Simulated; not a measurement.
Entries from a set of simulations; values are calculated unless marked as measured.

```cif
data_bi2se3
_symmetry_space_group_name_H-M 'R-3m:H'
_symmetry_Int_Tables_number 166
_cell_length_a 4.1430
_cell_length_b 4.1430
_cell_length_c 28.6360
_cell_angle_alpha 90.000
_cell_angle_beta 90.000
_cell_angle_gamma 120.000
_cell_volume 425.67
loop_
_atom_site_label
_atom_site_type_symbol
_atom_site_symmetry_multiplicity
_atom_site_Wyckoff_symbol
_atom_site_fract_x
_atom_site_fract_y
_atom_site_fract_z
_atom_site_occupancy
Bi1 Bi 6 c 0.66667 0.33333 0.73413 1
Se1 Se 3 a 0.00000 0.00000 0.00000 1
Se2 Se 6 c 0.33333 0.66667 0.87837 1
_calc_subject 'Bi2Se3 (Paraguanajuatite): spin-orbit coupling beyond the local functionals'
_calc_method 'DFT, HSE06 with spin-orbit coupling, plane waves, PAW (and 1 further level or step)'
_calc_program 'unnamed code'
_calc_settings_of_one_run 'cutoff 420 eV, 4×4×4 k-mesh, smearing width 0.02 eV, default PAW'
_calc_cost '2 runs, 3.8 min in all on 1 × NVIDIA H100 80GB HBM3 (shared by 6 runs) with 3 threads of AMD EPYC 7R13 (Zen 3), shared host (the runs of this entry)'
_calc_notes 'The cell and positions come from the Crystallography Open Database and are kept as given unless a step says otherwise. The lattice is static and excitons are left out.'
_calc_hse06 '0.65 eV'
_calc_hse06_soc '0.18 eV'
```

[Paths, hosts, dates, memory and timing lines, banners, echoed tables and standing remarks are left out of the program output.]

[Logs are printed without paths, hosts, clocks, repeated set-up lines and the standing remarks that a program may print on its own settings, such as how far it seeks lower states.]

[Runs of the session that timed out or met a known fault of the program may be left out.]

[Cells called generated may have been cut or substituted from an entry of the Crystallography Open Database or the Materials Project.]

[Hosts, paths, dates, database ids (printed as entryN), source tags and the programs' standing remarks are cut or masked in the printed files.]
